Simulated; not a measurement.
# TiPbO3 (P4mm): converging the G0W0 gap

Aim: see how the G0W0 gap of TiPbO3 (P4mm) on LDA moves with empty bands and screening cutoff, and what each rung costs.

Main program and level: unnamed code; G0W0 on LDA, plane waves, PAW.

## Step 1: Set-up

Symmetry: P4mm, No. 99, tetragonal system. Conventional cell: a = 3.899 Å, b = 3.899 Å, c = 4.150 Å, α = 90.00°, β = 90.00°, γ = 90.00°. Nearest to Ti lie 5 O at 1.76 to 1.98 Å. Nearest to Pb lie 8 O at 2.52 to 2.80 Å. Nearest to O lie 2 Ti at 1.76 to 2.39 Å and 4 Pb at 2.80 Å. Nearest to O lie 2 Ti at 1.98 Å and 2 Pb at 2.52 Å. Farther neighbours and most contacts between anions are not listed.

The cell and positions come from the Crystallography Open Database and are kept as given unless a step says otherwise. Spin-orbit coupling is left out unless a step names it. The default PAW set here is soft_2. Its files were made with PBE.

## Step 2: 82 empty bands, screening to 69 eV

Now the one-shot GW correction: screening in the RPA, then the self-energy of the levels asked for.

Contents of input.yaml:

```yaml
crystal:
  lattice:
    - [3.8992, 0.0, 0.0]
    - [0.0, 3.8992, 0.0]
    - [0.0, 0.0, 4.1499]
  atoms:
    - { symbol: Ti, position: [0.5, 0.5, 0.5382] }
    - { symbol: Pb, position: [0.0, 0.0, 0.0] }
    - { symbol: O, position: [0.5, 0.5, 0.113] }
    - { symbol: O, position: [0.5, 0.0, 0.615] }
    - { symbol: O, position: [0.0, 0.5, 0.615] }
kpoints:
  mp_grid: { grid: [4, 4, 4] }
hamiltonian:
  xc: lda
scf:
  occupations: { method: fixed }
gw:
  n_empty_bands: 82
  ecut_chi: 69
  qp_bands: [v2, c2]
  qp_kpoints: band_edges
  screening: { model: contour_deformation }
```

Launch:

```sh
$ dft run input.yaml --threads 3 --pin off --max-ram 92160MiB --backend cuda --events-out ev --progress --plain --runs-dir out --devices 1 --max-vram 13GiB  # rebuilt from the run's record
```

Numbers of over 12 decimals in the logs are rounded to 6 here.

The program printed:

```text
GPUs: using 1 of 1 available (devices: 1).
Engine: dft, x86_64-unknown-linux-gnu
Pseudopotentials: kind: paw
Pseudopotential: Ti, paw, valence charge 12, recommended cutoff 420 eV (normal), Ti.paw
Pseudopotential: Pb, paw, valence charge 14, recommended cutoff 420 eV (normal), Pb.paw
Pseudopotential: O, paw, valence charge 6, recommended cutoff 420 eV (normal), O.paw
Functional definition: SPW92
  exchange = slater_x
  correlation = pw_c
device memory: the entry about to start is reckoned to put 0.7 GiB on a device that reports 45.2 GiB free (of which the cap on the GPU budget leaves the run 13.0 GiB)
GPU FFT provider: cuFFT
GPU libraries: cuBLAS 13.8.2, cuFFT 12.4.0, cuSOLVER 12.3.4
Crystal: 5 atoms, lattice volume = 63.094 Å³
Basis set: ecut = 420 eV, 1261 PW (Γ)
Bands: 27, of which v1, the nominal top of the filled ones, is band 22 counted from 1 (21 counted from 0)
Symmetry: 8 space group operations
Space group: P4mm (ITA 99), of the structure as read, at distance tolerance 4.0e-5 Å
k-points: 18 of 64 (time reversal used)
Non-local potential: Ti, projectors of the file, l = 0: 3, l = 1: 2, l = 2: 3, l = 3: 1
Non-local potential: Pb, projectors of the file, l = 0: 2, l = 1: 2, l = 2: 2, l = 3: 2
Non-local potential: O, projectors of the file, l = 0: 2, l = 1: 2, l = 2: 1
PAW form: soft (Blöchl's): semilocal exchange-correlation on the pseudo side does not see the compensation charge
PAW frozen core: Ti, regenerated for the run's functional, and the local potential with it (the file was generated under x = pbe(κ = 0.804, μ = 0.219515), c = pbe(β = 0.066725))
PAW frozen core: Pb, regenerated for the run's functional, and the local potential with it (the file was generated under x = pbe(κ = 0.804, μ = 0.219515), c = pbe(β = 0.066725))
PAW frozen core: O, regenerated for the run's functional, and the local potential with it (the file was generated under x = pbe(κ = 0.804, μ = 0.219515), c = pbe(β = 0.066725))
PAW one-centre angular grid: Ti, 590 points (default); XC on 64 Gauss nodes
PAW one-centre angular grid: Pb, 590 points (default); XC on 64 Gauss nodes
PAW one-centre angular grid: O, 110 points (default); XC on 64 Gauss nodes
Initial density: superposition of atomic densities (neutral atoms: chi_scale 0, normalization atom), corrected by the library's trained network
Initial wavefunctions: pseudopotential atomic-orbital guess
GPU buffer pool allocated for 21870 grid points (all kernels)
GPU transforms: local potential and band sums: pruned to the plane-wave sphere, on 25×27×27
Functional: x = slater, c = lda
SCF iter   1: F=—  HF=-15722.839436 eV  |F-HF|=—  |Δ(HF+E_count)|=         —  Δρ=1.99e-2  dr2=2.35e-1  ethr=1.77e-3  ⟨swp⟩=4.6  Hψ=2029  notcnv=0  defer=38
preconditioner: auto → Resta (q_TF=auto, 2.569 Å⁻¹)  ε∞=6.0  [insulator: Δε(μ)=1.530 eV  Ē_g=12.515 eV  n_scr=18 (ndim 8)  ℏωp=28.0 eV  f_vac=0.000  ε∞_Penn≈6.0]
SCF iter   2: F=—  HF=-15722.797987 eV  |F-HF|=—  |Δ(HF+E_count)|=   4.14e-2  Δρ=1.04e-2  dr2=5.66e-2  ethr=5.35e-4  ⟨swp⟩=2.1  Hψ=825  notcnv=0  defer=44
SCF iter   3: F=—  HF=-15722.787588 eV  |F-HF|=—  |Δ(HF+E_count)|=   1.04e-2  Δρ=2.96e-3  dr2=4.72e-3  ethr=1.29e-4  ⟨swp⟩=2.0  Hψ=674  notcnv=0  defer=41
SCF iter   4: F=—  HF=-15722.786293 eV  |F-HF|=—  |Δ(HF+E_count)|=   1.30e-3  Δρ=1.07e-3  dr2=5.25e-4  ethr=1.07e-5  ⟨swp⟩=2.1  Hψ=692  notcnv=0  defer=52
SCF iter   5: F=—  HF=-15722.786191 eV  |F-HF|=—  |Δ(HF+E_count)|=   1.02e-4  Δρ=5.15e-4  dr2=1.43e-4  ethr=1.19e-6  ⟨swp⟩=2.0  Hψ=735  notcnv=0  defer=48
SCF iter   6: F=—  HF=-15722.786167 eV  |F-HF|=—  |Δ(HF+E_count)|=   2.40e-5  Δρ=1.03e-4  dr2=4.51e-6  ethr=3.25e-7  ⟨swp⟩=2.0  Hψ=655  notcnv=0  defer=34
SCF iter   7: F=—  HF=-15722.786168 eV  |F-HF|=—  |Δ(HF+E_count)|=   6.68e-7  Δρ=2.05e-5  dr2=2.66e-7  ethr=1.03e-8  ⟨swp⟩=2.1  Hψ=803  notcnv=0  defer=25
SCF iter   8: F=-15722.786168 eV  HF=-15722.786168 eV  |F-HF|=1.22e-8  |Δ(HF+E_count)|=   2.82e-8  Δρ=5.02e-6  dr2=2.38e-8  ethr=2.27e-10  ⟨swp⟩=7.7  Hψ=1589  notcnv=0
SCF 1 converged in 8 iterations: F = -15722.786168 eV  dr2 = 2.38e-8
  greatest PAW one-centre occupation: 0.999 electrons in one spin orbital (limit 2), on the Ti atom at site 0 (counted from 0), in its partial waves of l = 0
device memory: the entry about to start is reckoned to put 0.7 GiB on a device that reports 43.3 GiB free (of which the cap on the GPU budget leaves the run 13.0 GiB)
NSCF: frozen V_eff on 18 k-points, pencils in batches of 32, up to order 108
the band table was solved once the SCF had ended and its energy, with any forces and stress, was formed, with the checks that follow a solve (2057 applications of the Hamiltonian). They found nothing against the state; the energy, forces and stress were not computed again (output.eigenvalues in the input reference)
device memory: the entry about to start is reckoned to put 2.0 GiB on a device that reports 43.2 GiB free (of which the cap on the GPU budget leaves the run 13.0 GiB)
NSCF: frozen V_eff on 18 k-points
G₀W₀ screening: q 1/18
[... further progress lines ...]
SCF converged after 8 iterations
Free energy (F): -15722.786168 eV
Harris-Foulkes:  -15722.786168 eV  (|F-HF|=1.22e-8)
Internal energy: -15722.786168 eV  (E = F + TS)
E sigma→0 (E₀):  -15722.786168 eV
Fermi energy:    10.003181 eV
--- Per-component energies (eV) ---
  E_band       = -186.020431
  E_kinetic    = 1081.635870
  E_local      = -2690.674869  (includes V_loc(G=0)·N_el)
  E_nonlocal   = 510.907227
  E_hartree    = 1029.137020
  E_xc         = -535.570649
  E_vxc        = -537.601670  (∫ρ·V_xc dr)
  E_paw        = -11536.737101  (= ΣΔE_a)
  E_vpaw       = -608.573062  (= ΣTr[D̂ρ^β])
  E_aug_tail   = 0.007622  (compensation charges beyond the density's cutoff)
  E_ewald      = -3582.030289
  E_core_change = 0.539001  (= ΣΔE_core)
  E_smearing   = -0.000000  (= −TS)
  E_closure    = 0.000000  (closes the sum)
  Σ components = -15722.786168   (vs F -15722.786168, Δ=0.00e0)
--- Band table (eV; the first three rows and the last of 18) ---
  k-point 0: bands = [... 18 lower, 8.1508, 8.2247, 8.6382, 8.6382, 11.7023, 12.7888, 12.7888, 14.2438, ... 1 higher]
  k-point 1: bands = [... 18 lower, 8.0723, 8.4048, 8.7224, 8.7224, 11.7012, 13.2115, 13.2115, 14.2498, ... 1 higher]
  k-point 2: bands = [... 18 lower, 7.9983, 8.7821, 8.7821, 9.5952, 11.7002, 12.6639, 13.6503, 13.6503, ... 1 higher]
  k-point 17: bands = [... 18 lower, 5.9905, 9.2763, 9.2763, 9.4820, 13.4258, 13.4258, 13.7150, 16.5282, ... 1 higher]
--- G₀W₀: contour deformation, 6 samples at zero and on the imaginary axis and 1 off it, 64 q-points, 82 empty bands' worth ---
  eigenvalues of the whole cell's RPA ε∞ on this k-mesh (on a slab, of 1 + 4πα/V) = 6.8759, 7.4593, 7.4593; static W/v taken at q = 0 is 0.137431
  bands read: the sum over 104 bands ends inside a degenerate multiplet in 2 slots, whose members it reads at an even weight; the widest, k=0: bands 104 to 105 (counted from 1) at 1/2 each
  gw.qp_kpoints: band_edges: 18 of 18 stored k-points solved, in 2 passes; an edge of the gap read off the rows below is read off those points alone
  `?` marks the rows in doubt; gw_qp.tsv's column doubts and the gw_qp event give each row's grounds
    ik  band        ε_KS         Σx   Σc(E_QP)       V_xc       Z   E_QP_lin       E_QP  E_QP is
     0    21      8.6382   -25.4711     4.8106   -20.8268  0.7269     8.8040     8.8045  root
     0    22      8.6382   -25.4711     4.8106   -20.8268  0.7269     8.8040     8.8045  root
     0    23     11.7023   -12.7533    -6.6804   -21.2871  0.7361    13.6333    13.5556  root
     0    24     12.7888   -13.9189    -6.0540   -21.7847  0.7305    14.6788    14.6005  root
     1    21      8.7224   -25.7016     4.8204   -21.0549  0.7288     8.8956     8.8961  root
     1    22      8.7224   -25.7016     4.8204   -21.0549  0.7288     8.8956     8.8961  root
     1    23     11.7012   -12.7183    -6.6903   -21.2637  0.7360    13.6342    13.5562  root
     1    24     13.2115   -14.2436    -6.4137   -22.5088  0.7185    15.1577    15.0631  root
     2    21      8.7821   -25.8179     4.8073   -21.1941  0.7299     8.9650     8.9656  root
     2    22      9.5952   -24.0210     3.4816   -20.7535  0.7526     9.8087     9.8093  root
     2    23     11.7002   -12.6829    -6.7004   -21.2398  0.7359    13.6349    13.5567  root
     2    24     12.6639    -9.5670    -3.5635   -14.0321  0.8174    13.5740    13.5654  root
     3    21      8.2481   -26.1698     4.8455   -21.5064  0.7242     8.4297     8.4303  root
     3    22      8.8142   -23.3483     3.8016   -19.6906  0.7439     8.9577     8.9581  root
     3    23     12.5446   -13.9900    -6.5874   -22.3955  0.7192    14.4502    14.3626  root
     3    24     12.6931   -14.0375    -6.2382   -22.1569  0.7322    14.6584    14.5744  root
     4    21      8.4568   -25.0020     4.8402   -20.2629  0.7201     8.5577     8.5579  root
     4    22      9.1808   -23.8973     3.7247   -20.3611  0.7452     9.3688     9.3693  root
     4    23     12.5172   -13.8496    -6.5973   -22.2628  0.7201    14.4201    14.3331  root
     4    24     13.0921   -14.3020    -6.4079   -22.5929  0.7233    15.0691    14.9751  root
     5    21      8.6748   -25.0042     4.6700   -20.4650  0.7238     8.8054     8.8057  root
     5    22      9.4003   -23.6590     3.4052   -20.4691  0.7516     9.6150     9.6156  root
     5    23     12.4841   -13.7015    -6.5841   -22.0970  0.7216    14.3812    14.2956  root
     5    24     13.4764   -14.4676    -6.2677   -22.5723  0.7190    15.4078    15.3134  root
[...]
7    23     13.1767   -14.1852    -6.9175   -22.9037  0.7050    15.0827    14.9778  root ?
[...]
8    24     13.6853   -14.7346    -6.8556   -23.4746  0.7022    15.6882    15.5698  root ?
[...]
11    24     13.3571   -14.2044    -6.9652   -23.1039  0.7126    15.4058    15.2913  root ?
[...]
14    23     13.2867   -13.7689    -6.7408   -22.3874  0.7188    15.2658    15.1644  root ?
    14    24     13.2889   -13.4394    -7.2800   -22.5381  0.7062    15.2169    15.1075  root ?
[...]
15    22      9.5088   -26.0189     4.9077   -21.3272  0.7265     9.7240     9.7248  root
    15    23     13.2338   -12.1463    -6.4010   -20.1939  0.7297    14.9562    14.8804  root
    15    24     13.4008   -14.8481    -6.5770   -23.2932  0.7103    15.3721    15.2689  root ?
    16    21      8.6065   -24.8239     4.7428   -20.1908  0.7232     8.7160     8.7162  root
    16    22      9.4955   -25.9768     4.9039   -21.2865  0.7263     9.7083     9.7091  root
    16    23     13.3095   -13.8472    -6.7116   -22.4135  0.7180    15.2627    15.1642  root
    16    24     13.3095   -13.8472    -6.7116   -22.4135  0.7180    15.2627    15.1642  root
    17    21      9.2763   -25.7585     4.8549   -21.0645  0.7268     9.4368     9.4372  root
    17    22      9.4820   -25.9379     4.9029   -21.2462  0.7262     9.6926     9.6933  root
    17    23     13.4258   -13.4887    -7.1675   -22.5559  0.7132    15.4382    15.3256  root ?
    17    24     13.4258   -13.4887    -7.1675   -22.5559  0.7132    15.4382    15.3256  root ?
```

It took 9.1 s on 1 × NVIDIA H100 80GB HBM3 (shared by 6 runs) with 3 threads of AMD EPYC 7R13 (Zen 3), shared host; peak memory 1.1 GiB.

Numbers from this step:

```
bands summed                                 : 104
RPA ε∞ on this mesh (eigenvalues)            : 6.876, 7.459, 7.459
plane waves in the screening matrix          : 81
q-points in the mesh                         : 64
G0W0 gap on the mesh                         : 3.288 eV
k of the valence top                         : 0, -0.5, 0
k of the conduction bottom                   : 0, 0, 0
starting gap on the mesh                     : 1.697 eV
Z at the valence top                         : 0.7571
Z at the conduction bottom                   : 0.7361
least direct G0W0 gap on the computed points : 3.601 eV
```

The gap on the mesh goes from 1.70 eV to 3.29 eV, a correction of +1.59 eV. Between the two edge states, bare exchange in place of the xc potential would open the gap by 11.48 eV, and correlation takes back 9.89 eV.

## Step 3: 232 empty bands, screening to 138 eV

Another rung: the empty bands reach about as high as the screening cutoff, so the two stay in balance.

input.yaml: that of step 2 with these lines changed.

```diff
@@ -18,4 +18,4 @@
 gw:
-  n_empty_bands: 82
-  ecut_chi: 69
+  n_empty_bands: 232
+  ecut_chi: 138
   qp_bands: [v2, c2]
```

The program printed:

```text
GPUs: using 1 of 1 available (devices: 1).
[...]
GPU FFT provider: cuFFT
GPU libraries: cuBLAS 13.8.2, cuFFT 12.4.0, cuSOLVER 12.3.4
Crystal: 5 atoms, lattice volume = 63.094 Å³
Basis set: ecut = 420 eV, 1261 PW (Γ)
Bands: 27, of which v1, the nominal top of the filled ones, is band 22 counted from 1 (21 counted from 0)
Symmetry: 8 space group operations
[...]
k-points: 18 of 64 (time reversal used)
[...]
GPU buffer pool allocated for 21870 grid points (all kernels)
[...]
SCF iter   1: F=—  HF=-15722.839436 eV  |F-HF|=—  |Δ(HF+E_count)|=         —  Δρ=1.99e-2  dr2=2.35e-1  ethr=1.77e-3  ⟨swp⟩=4.6  Hψ=2029  notcnv=0  defer=38
[...]
SCF iter   8: F=-15722.786168 eV  HF=-15722.786168 eV  |F-HF|=1.22e-8  |Δ(HF+E_count)|=   2.82e-8  Δρ=5.02e-6  dr2=2.38e-8  ethr=2.27e-10  ⟨swp⟩=7.7  Hψ=1589  notcnv=0
SCF 1 converged in 8 iterations: F = -15722.786168 eV  dr2 = 2.38e-8
[...]
NSCF: frozen V_eff on 18 k-points, pencils in batches of 32, up to order 108
[...]
NSCF: frozen V_eff on 18 k-points
G₀W₀ screening: q 1/18
[... further progress lines ...]
SCF converged after 8 iterations
Free energy (F): -15722.786168 eV
[...]
Internal energy: -15722.786168 eV  (E = F + TS)
E sigma→0 (E₀):  -15722.786168 eV
Fermi energy:    10.003181 eV
[...]
--- Band table (eV; the first three rows and the last of 18) ---
  k-point 0: bands = [... 18 lower, 8.1508, 8.2247, 8.6382, 8.6382, 11.7023, 12.7888, 12.7888, 14.2438, ... 1 higher]
  k-point 1: bands = [... 18 lower, 8.0723, 8.4048, 8.7224, 8.7224, 11.7012, 13.2115, 13.2115, 14.2498, ... 1 higher]
  k-point 2: bands = [... 18 lower, 7.9983, 8.7821, 8.7821, 9.5952, 11.7002, 12.6639, 13.6503, 13.6503, ... 1 higher]
  k-point 17: bands = [... 18 lower, 5.9905, 9.2763, 9.2763, 9.4820, 13.4258, 13.4258, 13.7150, 16.5282, ... 1 higher]
[...]
valence top: of the k-points left out ik 5 came nearest to being solved in a further pass, in band 22 (counted from 1, as in the quasiparticle table): it holds the edge there only if its correction is more favourable than any solved in that band by at least 0.603 eV; those differ by 0.064 eV
    conduction bottom: of the k-points left out ik 11 came nearest to being solved in a further pass, in band 24 (counted from 1, as in the quasiparticle table): it holds the edge there only if its correction is more favourable than any solved in that band by at least 0.866 eV; those differ by 0.826 eV
[...]
0    21      8.6382   -25.4711     4.4848   -20.8268  0.7199     8.4782     8.4787  root
     0    22      8.6382   -25.4711     4.4848   -20.8268  0.7199     8.4782     8.4787  root
     0    23     11.7023   -12.7533    -7.0728   -21.2871  0.7307    13.2071    13.1633  root
     0    24     12.7888   -13.9189    -6.4517   -21.7847  0.7250    14.2457    14.2028  root
     1    21      8.7224   -25.7016     4.4864   -21.0549  0.7218     8.5616     8.5620  root
     1    22      8.7224   -25.7016     4.4864   -21.0549  0.7218     8.5616     8.5620  root
     1    23     11.7012   -12.7183    -7.0826   -21.2637  0.7306    13.2080    13.1640  root
     1    24     13.2115   -14.2436    -6.8199   -22.5088  0.7126    14.7088    14.6568  root
[...]
17    21      9.2763   -25.7585     4.5323   -21.0645  0.7189     9.1141     9.1146  root
    17    22      9.4820   -25.9379     4.5699   -21.2462  0.7179     9.3600     9.3603  root
    17    23     13.4258   -13.4887    -7.5792   -22.5559  0.7076    14.9764    14.9139  root
    17    24     13.4258   -13.4887    -7.5792   -22.5559  0.7076    14.9764    14.9139  root
```

The job ended after 13 s (1 × NVIDIA H100 80GB HBM3 (shared by 6 runs) with 3 threads; peak memory 1.3 GiB).

Numbers from this step:

```
bands summed                                 : 254
RPA ε∞ on this mesh (eigenvalues)            : 6.773, 7.364, 7.364
plane waves in the screening matrix          : 251
q-points in the mesh                         : 64
G0W0 gap on the mesh                         : 3.277 eV
k of the valence top                         : 0, -0.5, 0
k of the conduction bottom                   : 0, 0, 0
starting gap on the mesh                     : 1.697 eV
Z at the valence top                         : 0.7499
Z at the conduction bottom                   : 0.7307
least direct G0W0 gap on the computed points : 3.714 eV
```

Against the run with 4×4×4 mesh, 82 empty bands, screening to 69 eV, the gap moves by −0.011 eV.

## Step 4: 499 empty bands, screening to 230 eV

input.yaml: that of step 3 with these lines changed.

```diff
@@ -18,4 +18,4 @@
 gw:
-  n_empty_bands: 232
-  ecut_chi: 138
+  n_empty_bands: 499
+  ecut_chi: 230.0
   qp_bands: [v2, c2]
```

The program printed:

```text
GPUs: using 1 of 1 available (devices: 1).
[...]
GPU FFT provider: cuFFT
GPU libraries: cuBLAS 13.8.2, cuFFT 12.4.0, cuSOLVER 12.3.4
Crystal: 5 atoms, lattice volume = 63.094 Å³
Basis set: ecut = 420 eV, 1261 PW (Γ)
Bands: 27, of which v1, the nominal top of the filled ones, is band 22 counted from 1 (21 counted from 0)
Symmetry: 8 space group operations
[...]
k-points: 18 of 64 (time reversal used)
[...]
1    24     13.2115   -14.2436    -7.0127   -22.5088  0.7093    14.5021    14.4640  root
[...]
17    21      9.2763   -25.7585     4.3082   -21.0645  0.7145     8.8879     8.8905  root
    17    22      9.4820   -25.9379     4.3413   -21.2462  0.7132     9.1295     9.1317  root
    17    23     13.4258   -13.4887    -7.7602   -22.5559  0.7042    14.7800    14.7329  root
    17    24     13.4258   -13.4887    -7.7602   -22.5559  0.7042    14.7800    14.7329  root
[key lines of the parts left out:]
SCF converged after 8 iterations
Free energy (F): -15722.786168 eV
Fermi energy:    10.003181 eV
```

Wall time 25 s (1 × NVIDIA H100 80GB HBM3 (shared by 6 runs) with 3 threads); peak memory 2 GiB; 51 s of CPU time.

This step gave:

```yaml
bands_summed: 521
rpa_eps_infinity_on_this_mesh_eigenvalues: 6.756, 7.344, 7.344
plane_waves_in_the_screening_matrix: 487
g0w0_gap_on_the_mesh: 3.392 eV
k_of_the_valence_top: 0, -0.5, 0
k_of_the_conduction_bottom: 0, 0, 0
starting_gap_on_the_mesh: 1.697 eV
least_direct_g0w0_gap_on_the_computed_points: 3.821 eV
```

Against the run with 4×4×4 mesh, 232 empty bands, screening to 138 eV, the gap moves by +0.11 eV.

(Continued in part 2 of 2.)

[Paths, hosts, dates, memory and timing lines, banners, echoed tables and standing remarks are left out of the program output.]

[Logs are printed without paths, hosts, clocks, repeated set-up lines and the standing remarks that a program may print on its own settings, such as how far it seeks lower states.]

[Runs of the session that timed out or met a known fault of the program may be left out.]

[Cells called generated may have been cut or substituted from an entry of the Crystallography Open Database or the Materials Project.]

[Hosts, paths, dates, database ids (printed as entryN), source tags and the programs' standing remarks are cut or masked in the printed files.]
